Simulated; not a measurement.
# Charge state 0 of Si_C in SiC (F-43m), part 2 of 2

How does the lattice of SiC (F-43m) respond to Si_C at charge 0, and which states lie at the filling edge? The model is a cell of 54 host atoms with 1 C taken out and 1 Si put in.

Plane-wave PAW DFT, r2SCAN; relaxation and single points of a defect supercell.

So far: Starting point; Relaxing the atoms, r2SCAN.

## (3) Single point

Level of this step: plane-wave PAW DFT, r2SCAN; single point of a neutral defect supercell on the structure relaxed with r2SCAN; PAW set soft_1.

This run also reports how far each state near the gap is spread.

q0.point/input.yaml

```yaml
crystal:
  checkpoint: "../q0.relax.run"
  host: checkpoint
basis:
  ecutwfc: 500
  xc_grid: 2
hamiltonian:
  xc: r2scan
  pseudopotentials: { kind: paw, paw: { folder: soft_1 } }
kpoints:
  mp_grid: { grid: [2, 2, 2], shift: [0.5, 0.5, 0.5] }
scf:
  occupations: { method: fixed }
  max_iter: 100
output:
  forces: true
  eigenvalues: true
  charged_corrections:
    epsilon: 7.06
    static_epsilon: 10.43
    defect_position: [0.416667, 0.416667, 0.416667]
  eigenstates: { localisation: true }
  populations: true
  band_densities: [{ bands: [v1, v1] }, { bands: [c1, c1] }]
  write_density: true
  write_potential: true
  volumetric_format: npy
checkpoint:
  read: "../q0.relax.run"
  write: "../q0.point.run"
  compress: false
  write_wavefunctions: false
  write_every: 100000
```

Command:

```console
$ dft run input.yaml --threads 4 --pin off --max-ram 7536MiB --backend cpu --events-out ev --progress --plain --runs-dir out
```

Numbers of over 12 decimals in the logs are rounded to 6 here.

What it wrote:

```text
[...]
crystal.checkpoint: the structure is that of <dir>, a `relax` run, at its step 5: its result, under r2scan at a charge of 0 e; 54 atoms read, 0 with a starting moment; crystal.structure_sha256 for this input is
[...]
Crystal: 54 atoms, lattice volume = 558.142 Å³
Basis set: ecut = 500 eV, 14163 PW (Γ), exchange–correlation on 144×144×144 points (8 copies of the dense FFT grid, shifted against one another)
Bands: 162, of which v1, the nominal top of the filled ones, is band 108 counted from 1 (107 counted from 0)
Symmetry: 1 space group operations
[...]
k-points: 4 of 8 (time reversal used)
[...]
SCF iter   1: F=—  HF=-24448.516763 eV  |F-HF|=—  |Δ(HF+E_count)|=         —  Δρ=1.09e-6  dr2=6.10e-9  dr2_τ=1.40e-10  ethr=8.94e-12  ⟨swp⟩=3.0  Hψ=1523  notcnv=0
[...]
SCF iter   2: F=-24448.516763 eV  HF=-24448.516763 eV  |F-HF|=1.16e-9  |Δ(HF+E_count)|=   1.98e-9  Δρ=6.99e-7  dr2=2.55e-9  dr2_τ=3.65e-11  ethr=2.83e-12  ⟨swp⟩=7.0  Hψ=3128  notcnv=0
SCF 1 converged in 2 iterations: F = -24448.516763 eV  dr2 = 2.55e-9
[...]
SCF converged after 2 iterations
Free energy (F): -24448.516763 eV
[...]
Internal energy: -24448.516763 eV  (E = F + TS)
E sigma→0 (E₀):  -24448.516763 eV
Fermi energy:    10.115523 eV
[...]
--- Forces (eV/Å), atoms counted from 1 ---
  atom   1  Si     0.00216924     0.00237365     0.00123712
  atom   2  C     -0.00084148    -0.00023761    -0.00074126
  [... 9 atoms left out ...]
  atom  12  C      0.00301761     0.00823468    -0.00323332
  [... 3 atoms left out ...]
  atom  16  C      0.00628846    -0.00543533     0.00593922
  [... 7 atoms left out ...]
  atom  24  C      0.00152898    -0.00097614    -0.00156375
  [... 2 atoms left out ...]
  atom  27  Si    -0.00776996    -0.01007462    -0.00723175
  atom  28  Si     0.00272935     0.00302867     0.00519787
  atom  29  Si     0.00927778     0.00339865    -0.00709963
  atom  30  C     -0.00242734    -0.00320438     0.00052499
  [... 2 atoms left out ...]
  atom  33  Si     0.00561380    -0.01018815     0.00365806
  atom  34  C     -0.00001167     0.00231700     0.00026720
  [... 10 atoms left out ...]
  atom  45  Si    -0.01092461     0.00692666     0.00095422
  [... 9 atoms left out ...]
  max |Σ_I F_I| component: 1.59e-3 eV/Å
--- Band table (eV) ---
[...]
[... further k-points left out ...]
--- Löwdin populations: 54 sites ---
  site symbol       q [e]
     0     Si      2.9487
     1      C      4.9777
  [... 9 atoms left out ...]
    11      C      4.9736
  [... 3 atoms left out ...]
    15      C      4.9737
  [... 7 atoms left out ...]
    23      C      4.9737
  [... 2 atoms left out ...]
    26     Si      3.1741
    27     Si      4.1787
    28     Si      3.1751
    29      C      4.9725
  [... 2 atoms left out ...]
    32     Si      3.1750
    33      C      4.9726
  [... 10 atoms left out ...]
    44     Si      3.1750
  [... 9 atoms left out ...]
  spilling = 0.010321 (of n_electrons = 216.000000)
--- Band densities, each state counted as filled ---
  window                                       electrons  max residual (eV)  cut levels
  bands: [v1, v1]                               2.000000             1.0e-9           0
  bands: [c1, c1]                               2.000000             8.8e-5           0
```

It took 24 s on 4 threads of Arm Neoverse V1, shared host; peak memory 2.3 GiB; 95 s of CPU time.

From eigenstates.tsv, first k-point; energies on the run's zero. The participation number counts the atoms that a state is spread over, of 54; bands count from 0.

| spin | band | energy (eV) | occupation | participation | largest share on | share |
| --- | --- | --- | --- | --- | --- | --- |
| both | 102 | 8.716 | 2.00 | 36.3 | C50 | 0.05 |
| both | 103 | 9.138 | 2.00 | 31.4 | C38 | 0.05 |
| both | 104 | 9.139 | 2.00 | 31.4 | C36 | 0.05 |
| both | 105 | 9.592 | 2.00 | 10.3 | Si28 | 0.22 |
| both | 106 | 10.114 | 2.00 | 11.1 | Si28 | 0.21 |
| both | 107 | 10.116 | 2.00 | 11.1 | Si28 | 0.21 |
| both | 108 | 12.215 | 0.00 | 48.6 | Si27 | 0.04 |
| both | 109 | 12.305 | 0.00 | 49.7 | Si19 | 0.03 |
| both | 110 | 12.306 | 0.00 | 49.7 | Si3 | 0.03 |
| both | 111 | 13.050 | 0.00 | 48.5 | Si27 | 0.04 |
| both | 112 | 13.058 | 0.00 | 49.0 | Si28 | 0.04 |

Under r2SCAN at the first k-point of a 2×2×2 shifted mesh, the highest filled state is spread over 11 of 54 atoms, and the lowest empty one, 2.10 eV above it, is spread over 49 of 54 atoms.

Valence electrons by atom (Löwdin), nearest atoms first, with the excess over far atoms of the same element, which can also hold differences between inequivalent host sites (the log counts sites from 0):

| atom | distance from the centre (Å) | electrons | excess |
| --- | --- | --- | --- |
| Si28 | 0.00 | 4.179 | 1.237 |
| Si29 | 2.12 | 3.175 | 0.234 |
| Si33 | 2.12 | 3.175 | 0.233 |
| Si45 | 2.12 | 3.175 | 0.233 |
| Si27 | 2.12 | 3.174 | 0.233 |
| C30 | 3.13 | 4.973 | 0.000 |
| C12 | 3.13 | 4.974 | 0.001 |
| C34 | 3.13 | 4.973 | 0.000 |

Smooth density of the highest filled band in the ac plane at fractional y = 0.417, through the centre, with atoms of C and Si within 0.45 Å of it.

Values in units of 1e-2 Å⁻³, 13 rows by 16 columns, each cell a mean:
```
0.4 0.1 0.1 0.1 0.1 0.3 0.3 0.3 0.2 0.1 0.1 0.1 0.5 1.8 1.4 0.5
3.2 0.8 0.0 0.0 0.1 1.0 1.2 0.3 0.0 0.0 0.2 0.2 0.0 0.1 0.2 1.6
6.6 2.9 0.6 0.4 0.1 0.4 1.9 0.7 0.1 0.0 0.2 0.6 0.2 0.0 0.1 1.4
0.7 4.0 5.5 1.5 0.3 0.2 1.2 1.6 0.4 0.1 0.0 0.2 0.5 0.4 0.1 0.1
0.2 0.9 1.8 0.7 1.0 1.4 0.5 0.6 0.5 0.2 0.1 0.0 0.1 0.2 0.1 0.0
0.1 0.1 0.1 0.4 3.2 6.6 3.5 0.5 0.1 0.1 0.4 0.2 0.0 0.0 0.0 0.1
0.9 0.2 0.1 0.4 2.4 5.6 4.2 1.3 0.7 0.2 0.9 1.5 0.3 0.3 0.1 0.5
1.4 1.2 1.3 0.3 0.8 1.7 1.4 2.7 5.6 2.8 0.6 2.4 1.9 2.5 0.9 0.4
0.2 0.4 1.0 0.5 0.3 0.5 0.9 3.6 9.2 7.8 1.8 0.3 0.3 1.3 1.3 0.3
0.1 0.1 0.1 0.1 0.1 0.2 0.3 1.1 2.8 3.1 1.1 0.4 0.3 0.1 0.2 0.1
0.3 0.2 0.0 0.0 0.1 0.6 0.6 0.2 0.2 0.2 1.1 2.9 1.0 0.1 0.0 0.1
0.4 0.4 0.2 0.1 0.1 0.4 1.1 0.4 0.0 0.2 1.7 6.4 2.7 1.0 0.3 0.1
0.0 0.2 0.6 0.2 0.1 0.1 0.7 1.1 0.3 0.1 0.4 0.6 4.4 6.5 2.3 0.3
```
Columns run along a (9.2 Å), rows up along c (9.2 Å). Atoms in or near the plane, at fractional coordinates: C at (0.08, 0.08), C at (0.08, 0.42), C at (0.08, 0.75), C at (0.42, 0.08), Si at (0.42, 0.42), C at (0.42, 0.75), C at (0.76, 0.08), C at (0.76, 0.42), C at (0.75, 0.75).

Smooth density of the lowest empty band in the ac plane at fractional y = 0.417, through the centre, with atoms of C and Si within 0.45 Å of it.

Ten steps, logarithmic in the rise over the least value, from '_' (0.03 × 1e-2 Å⁻³) to '@' (1.05 × 1e-2 Å⁻³), each cell a mean:
```
%%##++==++##%%%%%%**======++**%%@@%%**==--::--++%%@@
%%**==::==**######**--__..==++##%%##**==--::::==**##
**++==--==++******++==....--==******==--====------++
++**++====++++====**##**==----==++++******++==--::--
**####**======::++##%%%%**==::--==**##%%%%**++--::--
**##%%%%**==----**%%@@%%%%++--::--**%%%%@@%%++----==
**##%%@@%%**++++**%%@@@@%%**++++++==##%%%%##++==++++
##++**##%%##**##****##%%##****%%%%**++**##**++++##%%
%%**==++******##**++======++**%%@@%%**--==++++**%%@@
%%**==--====++******--__::==**##%%%%##==::==++**##%%
##**==------==++**####++====++****##**==::--==++**##
****++==--::--++####%%%%##++======++****++------==++
##%%%%##++::::++######%%%%##++::--**##%%##++--....==
##%%@@@@%%==--**####**##%%%%**::::##@@@@%%##++..__==
**%%@@@@@@**++**%%%%%%**##%%##==--**%%@@@@%%**====++
****########****##%%%%########******##%%%%**++****##
##==----==++**##########********####**++==--==**##%%
##++--==++++****##**++========++**##**------++**##%%
##**====******++****++--..::--==******==--++++****##
####**==++****==++##%%**==::--==++####**====++++++**
##%%%%##==++++--++%%@@@@##==----==##%%@@##++==--::==
##%%@@%%**====::==%%@@@@%%++--====**%%%%%%##======++
%%@@%%%%%%**++====##%%%%%%**++****++**######++++**##
%%%%############******####**##%%%%##******++++**%%%%
```
Columns run along a (9.2 Å), rows up along c (9.2 Å). Atoms in or near the plane, at fractional coordinates: C at (0.08, 0.08), C at (0.08, 0.42), C at (0.08, 0.75), C at (0.42, 0.08), Si at (0.42, 0.42), C at (0.42, 0.75), C at (0.76, 0.08), C at (0.76, 0.42), C at (0.75, 0.75).

Electrostatic potential energy in the ac plane at fractional y = 0.417, through the centre, with atoms of C and Si within 0.45 Å of it. With pseudopotentials it is smooth inside the atoms' cores, unlike the true potential.

Ten even steps from '_' (-45 eV) to '@' (13 eV), each cell a mean:
```
==##@@@@@@@@##==--++%%@@@@@@%%**--==**%%@@@@@@%%++--
++##%%@@@@@@%%**++++##@@@@@@@@%%**++**%%@@@@@@@@##++
##%%@@@@@@@@@@@@%%##%%@@@@@@@@@@%%##%%%%@@@@@@@@@@%%
####%%@@@@@@@@@@%%####%%@@@@@@@@@@%%##%%@@@@@@@@@@@@
++..--##@@@@@@@@%%==..==%%@@@@@@@@##--::**@@@@@@@@@@
++____--%%%%%%%%%%==____==%%@@@@@@##::__..**@@@@@@@@
##==..::**%%****####--__::##%%####%%**..__==%%%%####
**##****%%%%**++++##%%****%%%%++==**####++**%%##++==
==##@@@@@@@@%%**++##%%@@@@@@%%**--==**%%@@@@@@%%++--
++##%%@@@@@@@@%%##%%%%@@@@@@@@%%**++**%%@@@@@@@@##++
##%%@@@@@@@@@@@@%%%%%%@@@@@@@@@@%%####%%@@@@@@@@@@%%
####%%@@@@@@@@@@##++**##@@@@@@@@@@%%####@@@@@@@@@@@@
++::==##@@@@@@@@**--====**@@@@@@@@%%==::++@@@@@@@@@@
++____--%%@@@@@@##==##**==##@@@@@@%%--____**@@@@@@@@
##--__..**%%%%%%%%++==**==++%%%%%%%%**::__--%%%%####
**##**++##%%##**##%%**====**%%%%****####++**%%##++==
==##%%@@@@%%**++++##%%%%##%%%%%%**==**%%@@@@@@%%++--
++##%%@@@@@@%%**++##%%@@@@@@@@@@##++++##@@@@@@@@##++
##%%@@@@@@@@@@%%####%%@@@@@@@@@@@@%%##%%@@@@@@@@@@%%
%%##%%@@@@@@@@@@%%%%%%@@@@@@@@@@@@%%%%%%@@@@@@@@@@@@
**::--##@@@@@@@@%%++--++%%@@@@@@@@%%==--**@@@@@@@@@@
**____::%%@@@@@@%%==____++%%@@@@@@%%--__..**@@@@@@@@
%%==__..**%%####%%##::__::##%%####%%**..__--%%%%####
**%%**++##%%**==++####++++##%%++==**##**==++%%##++==
```
Columns run along a (9.2 Å; values clipped at the 3rd and 97th percentile), rows up along c (9.2 Å). Atoms in or near the plane, at fractional coordinates: C at (0.08, 0.08), C at (0.08, 0.42), C at (0.08, 0.75), C at (0.42, 0.08), Si at (0.42, 0.42), C at (0.42, 0.75), C at (0.76, 0.08), C at (0.76, 0.42), C at (0.75, 0.75).

From the caveats of place-levels on the r2SCAN run of this state at a 2×2×2 shifted mesh, each cut to its opening words:

- charge 0: its alignment with the host at atomic sites is doubtful: the mean over the far sites moves by +0.1538 eV from their farther parts to their nearer, more than [...]

## (4) Outcome

```json
{"charge": "0", "total moment": "none, the run has no spin polarisation", "energy gained in the first finished relaxation of this state as set up": "5.98 eV, from the randomly displaced start", "largest displacement from the ideal sites": "0.24 Å", "neighbours of Si28": "Si 2.12, Si 2.12, Si 2.12, Si 2.12, C 3.13, C 3.13, C 3.13, C 3.13, C 3.13, C 3.13, C 3.13, C 3.13, C 3.13, C 3.13 Å", "move of Si28 off its site": "0.00 Å", "highest filled state at the first k-point": "spread over 11 of 54 atoms", "lowest empty state at the first k-point": "2.10 eV above it, spread over 49 of 54 atoms"}
```

**Reading.** At charge 0 the cell relaxes by 5.98 eV from its start (a figure that depends in part on that start) in its first finished relaxation; after the last one (r2SCAN) atoms stand up to 0.24 Å from the ideal sites; at the first k-point the highest filled state is spread over 11 of 54 atoms and the lowest empty one lies 2.10 eV above it. place-levels (r2SCAN) holds charge 0 at 0 μB, and puts (+1/0) at 0.32 eV and (0/−1) at 1.77 eV (with band filling) (no change of the lowest state) above the valence top, with a gap of 1.71 eV. The energy fell by 5.979 eV from the randomly displaced start; against the sites as typed, Si27 ends farthest off, by 0.24 Å, once the mean shift is taken out. Limits: r2SCAN makes the gap too small and tends to spread out bound carriers.

[Logs are printed without paths, hosts, clocks, repeated set-up lines and the standing remarks that a program may print on its own settings, such as how far it seeks lower states.]

[Hosts, paths, dates, database ids (printed as entryN), source tags and the programs' standing remarks are cut or masked in the printed files.]

[A defect's name tells the site on which it was built; relaxed atoms can leave that site.]

[For some hosts the program warned that the k-mesh of the response run may be too coarse for force constants and the static dielectric constant; such warnings are not shown here.]
